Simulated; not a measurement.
# KF (Fm-3m): H_F, q = −1, part 3 of 3

One charge state (−1) of a hydrogen on a lattice site in KF (Fm-3m), run in a cell of 54 host atoms with 1 F taken out and 1 H put in.

Plane-wave PAW DFT, PBEsol and HSE06; relaxation and single points of a defect supercell at fixed charge in a uniform background.

So far. Step 3 (Relaxation, HSE06): The largest force component ends at 0.0294 eV/Å, within the tolerance of 0.03 eV/Å. Step 4 (Single point on the relaxed structure): Under HSE06 at one point at (¼, ¼, ¼), the highest filled state is spin up, spread over 53 of 54 atoms, and the lowest empty one, 0.23 eV above it, is spin down, spread over 53 of 54 atoms.

### Step 4. Single point on the relaxed structure (continued)

Level of this step: plane-wave PAW DFT, HSE06; single point of a supercell at fixed charge in a uniform background; PAW set soft_1.

Valence density in the ac plane at fractional y = 0.500, through the centre, with atoms of F and H within 0.45 Å of it. It is the smooth field of the valence electrons, not physical close to the nuclei.

Values in units of 1e0 e/Å³, 13 rows by 16 columns, each cell a mean:
```
0.0 0.1 0.2 0.0 0.0 0.0 0.1 0.2 0.1 0.0 0.0 0.1 0.2 0.1 0.0 0.0
0.1 0.8 4.8 1.4 0.1 0.0 0.3 3.7 3.0 0.2 0.0 0.1 2.0 4.5 0.5 0.0
0.0 0.3 4.3 3.8 0.3 0.0 0.1 2.3 5.6 0.7 0.0 0.0 0.9 5.8 1.8 0.1
0.0 0.0 0.1 0.3 0.1 0.0 0.0 0.1 0.2 0.2 0.0 0.0 0.0 0.2 0.2 0.1
0.0 0.1 0.0 0.0 0.0 0.0 0.0 0.0 0.0 0.0 0.0 0.0 0.1 0.0 0.0 0.0
0.1 0.6 2.0 0.4 0.0 0.0 0.1 0.3 0.2 0.0 0.0 0.1 1.2 1.6 0.2 0.0
0.0 0.5 6.9 4.2 0.2 0.0 0.1 0.5 0.8 0.1 0.0 0.1 1.8 8.2 1.7 0.1
0.0 0.0 0.4 0.8 0.2 0.0 0.0 0.1 0.2 0.1 0.0 0.0 0.1 0.7 0.6 0.1
0.0 0.0 0.0 0.0 0.0 0.0 0.0 0.0 0.0 0.0 0.0 0.0 0.0 0.0 0.0 0.0
0.1 0.3 0.5 0.1 0.0 0.0 0.2 0.6 0.2 0.0 0.0 0.1 0.5 0.4 0.1 0.0
0.0 0.8 7.2 3.0 0.1 0.0 0.3 4.8 5.8 0.4 0.0 0.1 2.3 7.6 1.1 0.1
0.0 0.1 1.7 2.2 0.2 0.0 0.0 0.8 2.8 0.6 0.1 0.0 0.3 2.5 1.3 0.1
0.0 0.0 0.0 0.1 0.1 0.0 0.0 0.0 0.1 0.1 0.0 0.0 0.0 0.1 0.1 0.0
```
Columns run along a (11.3 Å), rows up along c (11.3 Å). Atoms in or near the plane, at fractional coordinates: F at (0.17, 0.17), F at (0.17, 0.50), F at (0.17, 0.83), F at (0.50, 0.17), H at (0.50, 0.50), F at (0.50, 0.83), F at (0.83, 0.17), F at (0.83, 0.50), F at (0.83, 0.83).

Electrostatic potential energy in the ac plane at fractional y = 0.500, through the centre, with atoms of F and H within 0.45 Å of it. With pseudopotentials it is smooth inside the atoms' cores, unlike the true potential.

Ten even steps from '_' (-34 eV) to '@' (9 eV), each cell a mean:
```
@@@@@@@@@@@@@@@@@@@@@@@@@@@@@@@@@@@@@@@@@@@@@@@@@@@@@@@@@@@@@@@@
@@@@@@@@@@@@@@@@@@@@@@@@@@@@@@@@@@@@@@@@@@@@@@@@@@@@@@@@@@@@@@@@
@@@@@@##--==%%@@@@@@@@@@@@@@++--++@@@@@@@@@@@@@@%%==--##@@@@@@@@
@@@@@@**____..##@@@@@@@@@@@@==____--@@@@@@@@@@@@%%::____++@@@@@@
@@@@@@@@++..__==@@@@@@@@@@@@%%--__..##@@@@@@@@@@@@##::__::%%@@@@
@@@@@@@@@@%%**%%@@@@@@@@@@@@@@@@##**@@@@@@@@@@@@@@@@@@####@@@@@@
@@@@@@@@@@@@@@@@@@@@@@@@@@@@@@@@@@@@@@@@@@@@@@@@@@@@@@@@@@@@@@@@
@@@@@@@@@@@@@@@@@@@@@@@@@@@@@@@@@@@@@@@@@@@@@@@@@@@@@@@@@@@@@@@@
@@@@@@@@@@@@@@@@@@@@@@@@@@@@@@@@@@@@@@@@@@@@@@@@@@@@@@@@@@@@@@@@
@@@@@@@@@@@@@@@@@@@@@@@@@@@@@@@@@@@@@@@@@@@@@@@@@@@@@@@@@@@@@@@@
@@@@@@##--==%%@@@@@@@@@@@@@@@@%%@@@@@@@@@@@@@@@@%%==--##@@@@@@@@
@@@@@@**____..##@@@@@@@@@@@@@@==--%%@@@@@@@@@@@@%%::____++@@@@@@
@@@@@@@@++..__==@@@@@@@@@@@@@@%%++##@@@@@@@@@@@@@@##..__::%%@@@@
@@@@@@@@@@%%##%%@@@@@@@@@@@@@@@@@@@@@@@@@@@@@@@@@@@@@@####@@@@@@
@@@@@@@@@@@@@@@@@@@@@@@@@@@@@@@@@@@@@@@@@@@@@@@@@@@@@@@@@@@@@@@@
@@@@@@@@@@@@@@@@@@@@@@@@@@@@@@@@@@@@@@@@@@@@@@@@@@@@@@@@@@@@@@@@
@@@@@@@@@@@@@@@@@@@@@@@@@@@@@@@@@@@@@@@@@@@@@@@@@@@@@@@@@@@@@@@@
@@@@@@@@@@@@@@@@@@@@@@@@@@@@@@@@@@@@@@@@@@@@@@@@@@@@@@@@@@@@@@@@
@@@@@@##--==%%@@@@@@@@@@@@@@++--++@@@@@@@@@@@@@@%%==--##@@@@@@@@
@@@@@@**____..##@@@@@@@@@@@@==____--@@@@@@@@@@@@%%::____++@@@@@@
@@@@@@@@++____==@@@@@@@@@@@@%%--__..##@@@@@@@@@@@@##::__::%%@@@@
@@@@@@@@@@%%##%%@@@@@@@@@@@@@@@@####@@@@@@@@@@@@@@@@@@####@@@@@@
@@@@@@@@@@@@@@@@@@@@@@@@@@@@@@@@@@@@@@@@@@@@@@@@@@@@@@@@@@@@@@@@
@@@@@@@@@@@@@@@@@@@@@@@@@@@@@@@@@@@@@@@@@@@@@@@@@@@@@@@@@@@@@@@@
```
Columns run along a (11.3 Å; values clipped at the 3rd and 97th percentile), rows up along c (11.3 Å). Atoms in or near the plane, at fractional coordinates: F at (0.17, 0.17), F at (0.17, 0.50), F at (0.17, 0.83), F at (0.50, 0.17), H at (0.50, 0.50), F at (0.50, 0.83), F at (0.83, 0.17), F at (0.83, 0.50), F at (0.83, 0.83).

From the caveats of place-levels on the HSE06 run of this state at one point at (¼, ¼, ¼), each cut to its opening words:

- charge −1 (1 μB): how wide its charge is, is not read beside other atoms or cores, and a band state would take no correction
- charge −1 (1 μB): a band-filling correction moves a carrier to the host's band edge, which changes its energy by -0.345 eV
- charge −1 (1 μB): its alignment with the host at atomic sites is doubtful: the cell is too small to show whether the defect's potential has decayed: take a larger one
- charge −1 (1 μB): flagged: gap may close across zone
- charge −1 (1 μB): flagged: stability check not made

### Step 5. What came out

```yaml
charge: −1
total_moment: 1.00 μB, locked in the input
energy_gained_in_the_first_finished_relaxation_of_this_state_as_set_up: 0.22 eV, from the randomly displaced start
largest_displacement_from_the_ideal_sites_pbesol: 0.04 Å
neighbours_of_h28_pbesol: K 2.69, K 2.69, K 2.69, K 2.69, K 2.69, K 2.69 Å
move_of_h28_off_its_site: 0.00 Å
highest_filled_state_at_the_first_k_point: spin up, spread over 53 of 54 atoms
lowest_empty_state_at_the_first_k_point: 0.23 eV above it, spin down, spread over 53 of 54 atoms
largest_moment_in_an_atom_s_sphere: 0.01 μB on H28, 0.0 Å from the centre
```

What this shows: At charge −1 the cell relaxes by 0.22 eV from its start (a figure that depends in part on that start) in its first finished relaxation; after the last one (PBEsol) atoms stand up to 0.04 Å from the ideal sites; at the first k-point the highest filled state is spread over 53 of 54 atoms and the lowest empty one lies 0.23 eV above it. place-levels (HSE06) holds charge −1 at 1 μB, and puts (0/−1) at 8.35 eV (with band filling) above the valence top, with a gap of 8.29 eV. The energy fell by 0.222 eV from the randomly displaced start; against the sites as typed, K51 ends farthest off, by 0.04 Å, once the mean shift is taken out. The forces under HSE06 were under the tolerance (0.03 eV/Å) from the start, so no atom moved. Under HSE06 at one point at (¼, ¼, ¼), the place-levels run that reads this state adds a band-filling term of -0.34 eV, which it does where it finds carriers beyond a band edge of the host. Under HSE06 the spin or a carrier reads as spread out; as far as it is, those hyperfine couplings shrink as the cell grows and aren't those of a centre alone. Limits: one k-point off the zone centre stands for the whole zone.

Wall times in the study that this comes from, which may hold more runs than are used here, on shared hosts:

| run | level | formula | atoms | charge | k-mesh | cutoff | hardware | runs | wall time |
| --- | --- | --- | --- | --- | --- | --- | --- | --- | --- |
| relaxation of atoms | PBEsol, spin-polarised | K27HF26 | 54 | -1 to +1 | 1×1×1 | 420 eV | 4 threads of Arm Neoverse V1 | 2 | 1.7 to 1.9 min each |
| relaxation of atoms | PBEsol | K27HF26 | 54 | 0 | 1×1×1 | 420 eV | 4 threads of Arm Neoverse V1 | 1 | 47 s |
| write-host-input (post-processing) | – | KF | 2 | 0 | – | – | 4 threads of Arm Neoverse V1 | 3 | 0.39 to 1.7 s each |
| relaxation of atoms, from a saved state | HSE06, spin-polarised | K27HF26 | 54 | -1 to +1 | 1×1×1 | 420 eV | 4 threads of Arm Neoverse V1 | 2 | 3.6 to 3.7 min each |
| relaxation of atoms, from a saved state | HSE06 | K27HF26 | 54 | 0 | 1×1×1 | 420 eV | 4 threads of Arm Neoverse V1 | 1 | 4.4 min |
| SCF and fields at the nuclei, from a saved state | HSE06, spin-polarised | K27HF26 | 54 | -1 to +1 | 1×1×1 | 420 eV | 4 threads of Arm Neoverse V1 | 2 | 11 min each |
| SCF, from a saved state | HSE06 | K27HF26 | 54 | 0 | 1×1×1 | 420 eV | 4 threads of Arm Neoverse V1 | 1 | 4.3 min |
| SCF | HSE06 | KF; K | 1 to 54 | 0 | 1×1×1 to 8×8×8 | 420 eV | 4 threads of Arm Neoverse V1 | 3 | 7.7 s to 3.9 min each |
| place-levels (post-processing) | HSE06 | K27HF26 | 54 | 0 | – | – | 4 threads of Arm Neoverse V1 | 1 | 0.24 s |
| SCF | PBEsol+D3(BJ) | K27HF26 | 54 | 0 | 1×1×1 | 420 eV | 4 threads of Arm Neoverse V1 | 1 | 21 s |
| cell relaxation | PBEsol | KF | 2 | 0 | 9×9×9 | 420 eV | 4 threads of Intel Xeon Platinum 8259CL at 2.50GHz (Skylake/Cascade Lake) | 1 | 5.4 s |
| DFPT phonons | PBEsol | KF | 2 | 0 | 8×8×8 | 420 eV | 4 threads of Intel Xeon Platinum 8259CL at 2.50GHz (Skylake/Cascade Lake) | 1 | 7.3 s |
| relaxation of atoms | HSE06 | F; H | 2 | 0 | 1×1×1 | 420 eV | 4 threads of Arm Neoverse V1 | 2 | 9.5 to 18 s each |

Each time is that of one step. Some steps read the files of earlier runs, which need not all be listed here.

[Logs are printed without paths, hosts, clocks, repeated set-up lines and the standing remarks that a program may print on its own settings, such as how far it seeks lower states.]

[Hosts, paths, dates, database ids (printed as entryN), source tags and the programs' standing remarks are cut or masked in the printed files.]

[A defect's name tells the site on which it was built; relaxed atoms can leave that site.]

[For some hosts the program warned that the k-mesh of the response run may be too coarse for force constants and the static dielectric constant; such warnings are not shown here.]
